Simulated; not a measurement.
**Collinear magnetic orders of KFeS2**

Does KFeS2 prefer parallel or opposed moments?

Method: r²SCAN with U = 2.25 eV on Fe d; plane-wave spin-polarised DFT, collinear, default PAW files, self-consistent single point.

### Step 1. The starting structure

It takes space group C2/c (No. 15, monoclinic). Conventional cell: a = 7.084 Å, b = 11.303 Å, c = 5.394 Å, α = 90.00°, β = 113.20°, γ = 90.00°. K has 8 S at 3.31 to 3.47 Å nearest. Nearest to Fe lie 4 S at 2.23 to 2.24 Å. Nearest to S lie 2 Fe at 2.23 to 2.24 Å and 4 K at 3.31 to 3.47 Å. Farther neighbours and most contacts between anions are not listed.

### Step 2. Start 1: ferro ++

The first start has every moment pointing the same way.

File input.yaml:

```yaml
crystal:
  lattice:
    - [3.542, -5.6515, 0.0]
    - [3.542, 5.6515, 0.0]
    - [-2.1249226603, 0.0, 4.9578160199]
  atoms:
    - { symbol: K, position: [0.6428, 0.3572, 0.25] }
    - { symbol: K, position: [0.3572, 0.6428, 0.75] }
    - { symbol: Fe, position: [0.00332, 0.99668, 0.25], spin: 4.0 }
    - { symbol: Fe, position: [0.99668, 0.00332, 0.75], spin: 4.0 }
    - { symbol: S, position: [0.0862, 0.3058, 0.1068] }
    - { symbol: S, position: [0.6942, 0.9138, 0.3932] }
    - { symbol: S, position: [0.9138, 0.6942, 0.8932] }
    - { symbol: S, position: [0.3058, 0.0862, 0.6068] }
magnetization:
  spin_polarized: true
kpoints:
  mp_grid: { grid: [6, 6, 6] }
hamiltonian:
  xc: r2scan
  hubbard:
    sites: [{ species: Fe, l: d, u_eff: 2.25 }]
    projectors: ortho-atomic
scf:
  occupations: { method: fermi_dirac, width: 0.1 }
checkpoint:
  write: ground.run
  compress: false
  write_wavefunctions: false
  write_every: 100000
output:
  write_density: true
  write_potential: true
  elf: true
  volumetric_format: npy
```

Command:

```bash
$ dft run input.yaml --threads 4 --pin off --max-ram 8192MiB --backend cpu --events-out ev --progress --plain --runs-dir out
```

Numbers of over 12 decimals in the logs are rounded to 6 here.

The program printed:

```text
Engine: dft, aarch64-unknown-linux-gnu
Pseudopotentials: kind: paw
Pseudopotential: K, paw, valence charge 9, recommended cutoff 500 eV (meta_gga), K.paw
Pseudopotential: Fe, paw, valence charge 16, recommended cutoff 500 eV (meta_gga), Fe.paw
Pseudopotential: S, paw, valence charge 6, recommended cutoff 500 eV (meta_gga), S.paw
Functional definition: r2SCAN
  parameter k0 = 0.174
  parameter k1 = 0.065
  parameter a1 = 4.9479
  exchange = r2scan_x(k0 = k0, k1 = k1, a1 = a1)
  correlation = r2scan_c
Crystal: 8 atoms, lattice volume = 198.487 Å³
Basis set: ecut = 500 eV, 5007 PW (Γ), exchange–correlation on 200×200×160 points (64 copies of the dense FFT grid, shifted against one another)
Bands: 50, of which v1, the nominal top of the filled ones, is band 37 counted from 1 (36 counted from 0)
Symmetry: 4 space group operations
Space group: C2/c (ITA 15), of the structure as read, at distance tolerance 5.8e-5 Å
Magnetic group: BNS 15.85 (UNI 92), of the structure as read, at distance tolerance 5.8e-5 Å
k-points: 68 of 216
Non-local potential: K, projectors of the file, l = 0: 3, l = 1: 2, l = 2: 2
Non-local potential: Fe, projectors of the file, l = 0: 3, l = 1: 2, l = 2: 3, l = 3: 1
Non-local potential: S, projectors of the file, l = 0: 2, l = 1: 2, l = 2: 2
PAW form: soft (Blöchl's): semilocal exchange-correlation on the pseudo side does not see the compensation charge
PAW frozen core: K, regenerated for the run's functional (the file was generated under x = pbe(κ = 0.804, μ = 0.219515), c = pbe(β = 0.066725))
PAW frozen core: Fe, regenerated for the run's functional (the file was generated under x = pbe(κ = 0.804, μ = 0.219515), c = pbe(β = 0.066725))
PAW frozen core: S, regenerated for the run's functional (the file was generated under x = pbe(κ = 0.804, μ = 0.219515), c = pbe(β = 0.066725))
PAW one-centre angular grid: K, 302 points (default); XC on 160 Gauss nodes
PAW one-centre angular grid: Fe, 590 points (default); XC on 160 Gauss nodes
PAW one-centre angular grid: S, 302 points (default); XC on 160 Gauss nodes
Initial density: superposition of atomic densities (chi_scale 0.1, normalization cell, long waves kept (reshape's long-wave potential 0.01 eV rms))
Starting moments: Σ|m| = 8 μB on 2 of 8 sites
Initial wavefunctions: pseudopotential atomic-orbital guess
Functional: x = r2scan, c = r2scan; τ floored in thin density (d = 2e-4 eV/Å³)
SCF iter   1: F=—  HF=-15683.850986 eV  |F-HF|=—  |Δ(HF+E_count)|=         —  Δρ=3.17e-2 (↑1.63e-2 ↓3.17e-2)  dr2=4.11e0  dr2_τ=8.25e-2  dr2_m=5.16e-1  M=9.509 μB ∫|m|=9.512 μB  β_m=1.00  ethr=3.10e-3  ⟨swp⟩=8.7  Hψ=30434  notcnv=0  defer=105
preconditioner: auto → Kerker (q_TF=auto, 2.315 Å⁻¹)  [metal: Δε(μ)=0.005 eV  Ē_g=11.725 eV  σ=0.100 eV  W_gap=0.01  n_scr=42 (ndim 8)  ℏωp=19.4 eV  f_vac=0.000  D(μ)=3.08/eV (n_scr^D=12)]
[...]
SCF iter   7: F=—  HF=-15684.606272 eV  |F-HF|=—  |Δ(HF+E_count)|=   7.10e-2  Δρ=1.61e-3 (↑9.56e-4 ↓1.61e-3)  dr2=4.23e-3  dr2_τ=1.75e-4  dr2_m=2.07e-3  M=9.794 μB ∫|m|=9.838 μB  β_m=0.30  ethr=2.53e-5  ⟨swp⟩=2.0  Hψ=12596  notcnv=0  defer=377  κ⁻¹=9.6e-5(r=6)
SCF iter   8: F=—  HF=-15684.632154 eV  |F-HF|=—  |Δ(HF+E_count)|=   2.59e-2  Δρ=1.59e-3 (↑1.02e-3 ↓1.59e-3)  dr2=7.25e-3  dr2_τ=4.86e-5  dr2_m=1.50e-3  M=9.850 μB ∫|m|=9.894 μB  β_m=1.00  ethr=5.72e-6  ⟨swp⟩=2.0  Hψ=12245  notcnv=0  defer=373  κ⁻¹=5.7e-5(r=7)
SCF iter   9: F=—  HF=-15684.645902 eV  |F-HF|=—  |Δ(HF+E_count)|=   1.37e-2  Δρ=1.09e-3 (↑3.61e-4 ↓1.09e-3)  dr2=1.50e-3  dr2_τ=4.42e-5  dr2_m=7.75e-4  M=9.873 μB ∫|m|=9.919 μB  β_m=0.30  ethr=5.72e-6  ⟨swp⟩=2.0  Hψ=11371  notcnv=0  defer=373  κ⁻¹=2.1e-5(r=8)
SCF iter  10: F=—  HF=-15684.655685 eV  |F-HF|=—  |Δ(HF+E_count)|=   9.78e-3  Δρ=7.03e-4 (↑4.42e-4 ↓7.03e-4)  dr2=3.54e-4  dr2_τ=1.79e-5  dr2_m=5.27e-4  M=9.893 μB ∫|m|=9.939 μB  β_m=0.30  ethr=2.03e-6  ⟨swp⟩=2.1  Hψ=11748  notcnv=0  defer=367  κ⁻¹=3.3e-6(r=8)
[...]
spin-set hold released at iteration 13 (settled: charge residual and site-moment steps within their bounds): the magnetisation degrees of freedom join the quasi-Newton model from the next iteration; the mixer history was flushed
[...]
SCF iter  17: F=—  HF=-15684.670898 eV  |F-HF|=—  |Δ(HF+E_count)|=   2.43e-5  Δρ=7.61e-5 (↑6.90e-5 ↓7.61e-5)  dr2=1.63e-5  dr2_τ=9.97e-8  dr2_m=8.91e-8  M=9.949 μB ∫|m|=9.994 μB  β_m=1.20  ethr=3.18e-8  ⟨swp⟩=2.0  Hψ=8965  notcnv=0  defer=363  κ⁻¹=5.1e-3(r=4)
SCF iter  18: F=—  HF=-15684.670928 eV  |F-HF|=—  |Δ(HF+E_count)|=   2.96e-5  Δρ=4.12e-5 (↑3.72e-5 ↓4.12e-5)  dr2=4.62e-6  dr2_τ=3.40e-8  dr2_m=5.08e-8  M=9.949 μB ∫|m|=9.995 μB  β_m=1.20  ethr=2.20e-8  ⟨swp⟩=2.0  Hψ=6884  notcnv=0  defer=363  κ⁻¹=2.6e-3(r=5)
SCF iter  19: F=—  HF=-15684.670938 eV  |F-HF|=—  |Δ(HF+E_count)|=   1.01e-5  Δρ=9.70e-6 (↑9.70e-6 ↓9.09e-6)  dr2=4.96e-7  dr2_τ=8.93e-9  dr2_m=1.43e-8  M=9.949 μB ∫|m|=9.995 μB  β_m=1.20  ethr=6.24e-9  ⟨swp⟩=2.1  Hψ=11423  notcnv=0  defer=363  κ⁻¹=3.0e-4(r=6)
SCF iter  20: F=—  HF=-15684.670938 eV  |F-HF|=—  |Δ(HF+E_count)|=   3.20e-7  Δρ=8.57e-6 (↑7.24e-6 ↓8.57e-6)  dr2=2.59e-7  dr2_τ=3.12e-9  dr2_m=4.06e-9  M=9.949 μB ∫|m|=9.995 μB  β_m=1.20  ethr=6.70e-10  ⟨swp⟩=2.0  Hψ=9360  notcnv=0  defer=363  κ⁻¹=7.6e-5(r=7)
SCF iter  21: F=—  HF=-15684.670939 eV  |F-HF|=—  |Δ(HF+E_count)|=   5.59e-7  Δρ=5.66e-6 (↑3.00e-6 ↓5.66e-6)  dr2=1.23e-7  dr2_τ=1.08e-9  dr2_m=8.21e-9  M=9.949 μB ∫|m|=9.995 μB  β_m=1.20  ethr=3.49e-10  ⟨swp⟩=2.0  Hψ=10919  notcnv=0  defer=363  κ⁻¹=4.8e-5(r=8)
SCF iter  22: F=-15684.670939 eV  HF=-15684.670939 eV  |F-HF|=2.42e-8  |Δ(HF+E_count)|=   1.48e-8  Δρ=1.92e-6 (↑1.84e-6 ↓1.92e-6)  dr2=1.89e-8  dr2_τ=3.16e-10  dr2_m=7.62e-11  M=9.949 μB ∫|m|=9.995 μB  ethr=1.35e-10  ⟨swp⟩=13.5  Hψ=25599  notcnv=0
SCF 1 converged in 22 iterations: F = -15684.670939 eV  dr2 = 1.89e-8
[...]
Symmetry: 2 space group operations
k-points: 112 of 216
[...]
Starting moments: Σ|m| = 8 μB on 2 of 8 sites; this step starts from the density that it was given
[...]
spin=Collinear: Kerker preconditioning applied to the charge; magnetization (m = ρ↑ − ρ↓) channel mixes plain (no charge-response kernel on spin).
[...]
```

Wall time 8.3 min (4 threads of Arm Neoverse V2, shared host); peak memory 6 GiB.

The column dr2 measures how far the density is from self-consistency, as an energy; F and HF (Harris–Foulkes) agree once it is small.

The run was cut off at the time limit after its SCF loop had closed; no result of it is taken.

### Step 3. Order 2, typed as antiferro +−

Opposed moments come next; the k mesh has the same density, so that energies compare.

input.yaml, as its differences from that of step 2:

```diff
@@ -9,3 +9,3 @@
     - { symbol: Fe, position: [0.00332, 0.99668, 0.25], spin: 4.0 }
-    - { symbol: Fe, position: [0.99668, 0.00332, 0.75], spin: 4.0 }
+    - { symbol: Fe, position: [0.99668, 0.00332, 0.75], spin: -4.0 }
     - { symbol: S, position: [0.0862, 0.3058, 0.1068] }
@@ -30,6 +30 @@
   write_every: 100000
-output:
-  write_density: true
-  write_potential: true
-  elf: true
-  volumetric_format: npy
```

The program printed:

```text
[...]
Crystal: 8 atoms, lattice volume = 198.487 Å³
Basis set: ecut = 500 eV, 5007 PW (Γ), exchange–correlation on 200×200×160 points (64 copies of the dense FFT grid, shifted against one another)
Bands: 50, of which v1, the nominal top of the filled ones, is band 37 counted from 1 (36 counted from 0)
[... 1 set-up line as in the run before ...]
[...]
k-points: 68 of 216 (time reversal used)
[...]
Starting moments: Σ|m| = 8 μB on 2 of 8 sites
Starting magnetic order: antiferromagnet; an inversion exchanges its spin sublattices: spin-degenerate at every k-point
[...]
SCF iter   1: F=—  HF=-15685.124323 eV  |F-HF|=—  |Δ(HF+E_count)|=         —  Δρ=2.05e-2 (↑2.05e-2 ↓2.05e-2)  dr2=3.34e0  dr2_τ=7.94e-2  dr2_m=1.99e-1  M=0.000 μB ∫|m|=8.005 μB  β_m=1.00  ethr=3.10e-3  ⟨swp⟩=8.0  Hψ=30549  notcnv=0  defer=212
[...]
spin=Collinear: Resta preconditioning applied to the charge; magnetization (m = ρ↑ − ρ↓) channel mixes plain (no charge-response kernel on spin).
SCF iter   2: F=—  HF=-15685.268025 eV  |F-HF|=—  |Δ(HF+E_count)|=   1.44e-1  Δρ=1.17e-2 (↑1.17e-2 ↓1.17e-2)  dr2=1.19e0  dr2_τ=7.32e-3  dr2_m=3.31e-2  M=0.000 μB ∫|m|=7.872 μB  β_m=0.30  ethr=3.10e-3  ⟨swp⟩=3.4  Hψ=13091  notcnv=0  defer=336  κ⁻¹=1.0e0(r=1)
[...]
SCF iter   9: F=—  HF=-15685.851728 eV  |F-HF|=—  |Δ(HF+E_count)|=   5.85e-3  Δρ=8.17e-4 (↑8.17e-4 ↓7.96e-4)  dr2=1.70e-3  dr2_τ=2.62e-5  dr2_m=8.61e-4  M=0.000 μB ∫|m|=7.895 μB  β_m=0.30  ethr=8.86e-7  ⟨swp⟩=2.3  Hψ=10977  notcnv=0  defer=352
[...]
spin-set hold released at iteration 9 (site moments contracting): the magnetisation degrees of freedom join the quasi-Newton model from the next iteration; the mixer history was flushed
SCF iter  10: F=—  HF=-15685.854712 eV  |F-HF|=—  |Δ(HF+E_count)|=   2.98e-3  Δρ=5.02e-4 (↑4.95e-4 ↓5.02e-4)  dr2=4.43e-5  dr2_τ=9.53e-6  dr2_m=4.21e-4  M=-0.000 μB ∫|m|=7.902 μB  β_m=0.30  ethr=8.86e-7  ⟨swp⟩=2.0  Hψ=11458  notcnv=0  defer=352  κ⁻¹=1.0e0(r=1)
[...]
SCF iter  17: F=-15685.859246 eV  HF=-15685.859246 eV  |F-HF|=1.87e-8  |Δ(HF+E_count)|=   1.22e-7  Δρ=3.42e-6 (↑3.42e-6 ↓3.12e-6)  dr2=3.98e-8  dr2_τ=4.62e-10  dr2_m=8.91e-9  M=0.000 μB ∫|m|=7.889 μB  ethr=1.35e-10  ⟨swp⟩=3.0  Hψ=16151  notcnv=0
SCF 1 converged in 17 iterations: F = -15685.859246 eV  dr2 = 3.98e-8
[...]
this state was not tested for a lower state beside it, because the mixer in use, unlike msr1, does not test its closes by its own steps (another_mixer; see scf.mixing.algorithm and scf.lower_state_search)
SCF converged after 17 iterations
Magnetization: 0.0000 μB (37.0000 up, 37.0000 down)
Absolute magnetization: 7.8967 μB (∫|ρ↑−ρ↓|, with the PAW one-centre terms)
[...]
Per-site moments (μB) at R_I (Å): [(-0.00084698, 1.363563), (0.000846894, 1.363563), (3.453525, 0.920066), (-3.453520, 0.920066), (0.00220142, 0.920066), (0.00220142, 0.920066), (-0.00220375, 0.920066), (-0.00220375, 0.920066)]
Free energy (F): -15685.859246 eV
[...]
Internal energy: -15685.859059 eV  (E = F + TS)
E sigma→0 (E₀):  -15685.859153 eV
Entropy (-TS):   -0.000188 eV (-0.023 meV/atom)
Fermi energy:    5.461345 eV
[...]
Occupation matrices written to <dir>
```

It took 1.7 min on 4 threads; peak memory 2 GiB.

Site moment by atom:

```
atom  site moment (μB)
  K1              0.00
  K2              0.00
 Fe3              3.45
 Fe4             -3.45
  S5              0.00
  S6              0.00
  S7              0.00
  S8              0.00
```

The run ends antiferromagnetic, with moments up to 3.45 μB.

### Step 4. Run 3 (antiferro q=(0,0,1/2) +−+−)

Wavevectors q are in fractions of the reciprocal vectors of the first cell as typed.

The shells start from the occupation matrices of the lowest run so far, in the hope that the orders share one orbital state.

The cell is doubled to 16 atoms to hold this order.

File input.yaml:

```yaml
crystal:
  lattice:
    - [3.542, -5.6515, 0.0]
    - [3.542, 5.6515, 0.0]
    - [-4.2498453206, 0.0, 9.9156320398]
  atoms:
    - { symbol: K, position: [0.6428, 0.3572, 0.125] }
    - { symbol: K, position: [0.6428, 0.3572, 0.625] }
    - { symbol: K, position: [0.3572, 0.6428, 0.375] }
    - { symbol: K, position: [0.3572, 0.6428, 0.875] }
    - { symbol: Fe, position: [0.00332, 0.99668, 0.125], spin: 4.0 }
    - { symbol: Fe, position: [0.00332, 0.99668, 0.625], spin: -4.0 }
    - { symbol: Fe, position: [0.99668, 0.00332, 0.375], spin: 4.0 }
    - { symbol: Fe, position: [0.99668, 0.00332, 0.875], spin: -4.0 }
    - { symbol: S, position: [0.0862, 0.3058, 0.0534] }
    - { symbol: S, position: [0.0862, 0.3058, 0.5534] }
    - { symbol: S, position: [0.6942, 0.9138, 0.1966] }
    - { symbol: S, position: [0.6942, 0.9138, 0.6966] }
    - { symbol: S, position: [0.9138, 0.6942, 0.4466] }
    - { symbol: S, position: [0.9138, 0.6942, 0.9466] }
    - { symbol: S, position: [0.3058, 0.0862, 0.3034] }
    - { symbol: S, position: [0.3058, 0.0862, 0.8034] }
magnetization:
  spin_polarized: true
kpoints:
  mp_grid: { grid: [6, 6, 3] }
hamiltonian:
  xc: r2scan
  hubbard:
    occupation_matrices:
      a2_more:
        matrix:
          - [0.984, -0.0024, 0.0, 0.001, 0.0]
          - [-0.0024, 0.9876, 0.0, -0.0027, 0.0]
          - [0.0, 0.0, 0.9871, 0.0, 0.0039]
          - [0.001, -0.0027, 0.0, 0.9953, 0.0]
          - [0.0, 0.0, 0.0039, 0.0, 0.9793]
      a2_less:
        matrix:
          - [0.2789, -0.0865, 0.0, -0.0537, 0.0]
          - [-0.0865, 0.2566, 0.0, 0.0531, 0.0]
          - [0.0, 0.0, 0.3502, 0.0, 0.0023]
          - [-0.0537, 0.0531, 0.0, 0.1799, 0.0]
          - [0.0, 0.0, 0.0023, 0.0, 0.3815]
      a3_more:
        matrix:
          - [0.984, -0.0024, 0.0, 0.001, 0.0]
          - [-0.0024, 0.9876, 0.0, -0.0027, 0.0]
          - [0.0, 0.0, 0.9871, 0.0, 0.0039]
          - [0.001, -0.0027, 0.0, 0.9953, 0.0]
          - [0.0, 0.0, 0.0039, 0.0, 0.9793]
      a3_less:
        matrix:
          - [0.2789, -0.0865, 0.0, -0.0537, 0.0]
          - [-0.0865, 0.2566, 0.0, 0.0531, 0.0]
          - [0.0, 0.0, 0.3502, 0.0, 0.0023]
          - [-0.0537, 0.0531, 0.0, 0.1799, 0.0]
          - [0.0, 0.0, 0.0023, 0.0, 0.3815]
    sites:
      - { site: 4, l: d, u_eff: 2.25, starting_ns: [{ spin: up, occupation_matrix: a2_more }, { spin: down, occupation_matrix: a2_less }] }
      - { site: 5, l: d, u_eff: 2.25, starting_ns: [{ spin: up, occupation_matrix: a2_less }, { spin: down, occupation_matrix: a2_more }] }
      - { site: 6, l: d, u_eff: 2.25, starting_ns: [{ spin: up, occupation_matrix: a3_more }, { spin: down, occupation_matrix: a3_less }] }
      - { site: 7, l: d, u_eff: 2.25, starting_ns: [{ spin: up, occupation_matrix: a3_less }, { spin: down, occupation_matrix: a3_more }] }
    projectors: ortho-atomic
scf:
  occupations: { method: fermi_dirac, width: 0.1 }
  lower_state_search: "off"
checkpoint:
  write: ground.run
  compress: false
  write_wavefunctions: false
  write_every: 100000
```

The program printed:

```text
[...]
Crystal: 16 atoms, lattice volume = 396.975 Å³
Basis set: ecut = 500 eV, 10045 PW (Γ), exchange–correlation on 200×200×320 points (64 copies of the dense FFT grid, shifted against one another)
Bands: 99, of which v1, the nominal top of the filled ones, is band 74 counted from 1 (73 counted from 0)
[... 1 set-up line as in the run before ...]
[...]
k-points: 56 of 108
[...]
--- Specified on-site occupations, and those of the state reported ---
  electrons in the specified blocks: 25.5216 specified, 25.2559 found
  site 4 (l=d) ↓: largest change of an orbital's occupation 0.1240; electrons 1.4471 specified, 1.3589 found; spectral distance 0.0462
[...]
site 5 (l=d) ↑: largest change of an orbital's occupation 0.1240; electrons 1.4471 specified, 1.3589 found; spectral distance 0.0462
[...]
Occupation matrices written to <dir>
[key lines of the parts left out:]
SCF converged after 15 iterations
Magnetization: 0.0000 μB (74.0000 up, 74.0000 down)
Free energy (F): -31370.537263 eV
Fermi energy:    5.253249 eV
```

The job ended after 2.1 min (4 threads; peak memory 5 GiB; 8.3 min of CPU time).

Site moment by atom:

```
atom  site moment (μB)
  K1              0.00
  K2              0.00
  K3              0.00
  K4              0.00
 Fe5              3.56
 Fe6             -3.56
 Fe7              3.56
 Fe8             -3.56
  S9              0.00
 S10              0.00
 S11              0.25
 S12             -0.25
 S13              0.00
 S14              0.00
 S15              0.25
 S16             -0.25
```

The run ends antiferromagnetic, with moments up to 3.56 μB.

### Step 5. Energies of the orders

Lowest of the starts tried; no proof of the ground state. Ranking, by row:

```
               typed order        final state  order kept  energy over the lowest (meV an atom)  energy (meV a magnetic atom)  largest moment (μB)  net moment (μB a cell)  atoms
              antiferro +-  antiferromagnetic         yes                                     0                             0                3.454                       0      8
antiferro q=(0,0,1/2) +-+-  antiferromagnetic         yes                                 73.83                         295.3                3.561                       0     16
```

### Step 6. Outcome

* lowest state found: antiferromagnetic (typed antiferro +−)
* largest site moment in that state: 3.45 μB
* net moment a cell in that state: 0 μB
* next state: antiferromagnetic, 295 meV a magnetic atom higher

What this shows: Of the runs that finished, the antiferromagnetic state from the start «antiferro +−» lies lowest, with moments up to 3.45 μB, 295 meV a magnetic atom below the next, another antiferromagnetic state. The moments on Fe change by no more than 4 % between the orders, so they keep their size. Not in the ranking, since the run did not finish: «ferro ++».

To bear in mind: Only 2 distinct collinear end states were compared; further patterns, canted and longer-period orders are not in the ranking. The cell is a database entry; whether it is the phase that this substance takes at low temperature was not checked, so the results belong to this structure alone.

[Logs and program files are shortened in this print: banners, set-up blocks, solver, clock and traceback lines can be left out without a mark of their own.]

[Logs are printed without paths, hosts, clocks, repeated set-up lines and the standing remarks that a program may print on its own settings, such as how far it seeks lower states.]

[Hosts, paths, dates, database ids (printed as entryN), source tags and the programs' standing remarks are cut or masked in the printed files.]

[Where a cell is said to come from a database of computed structures, the database is the Materials Project.]
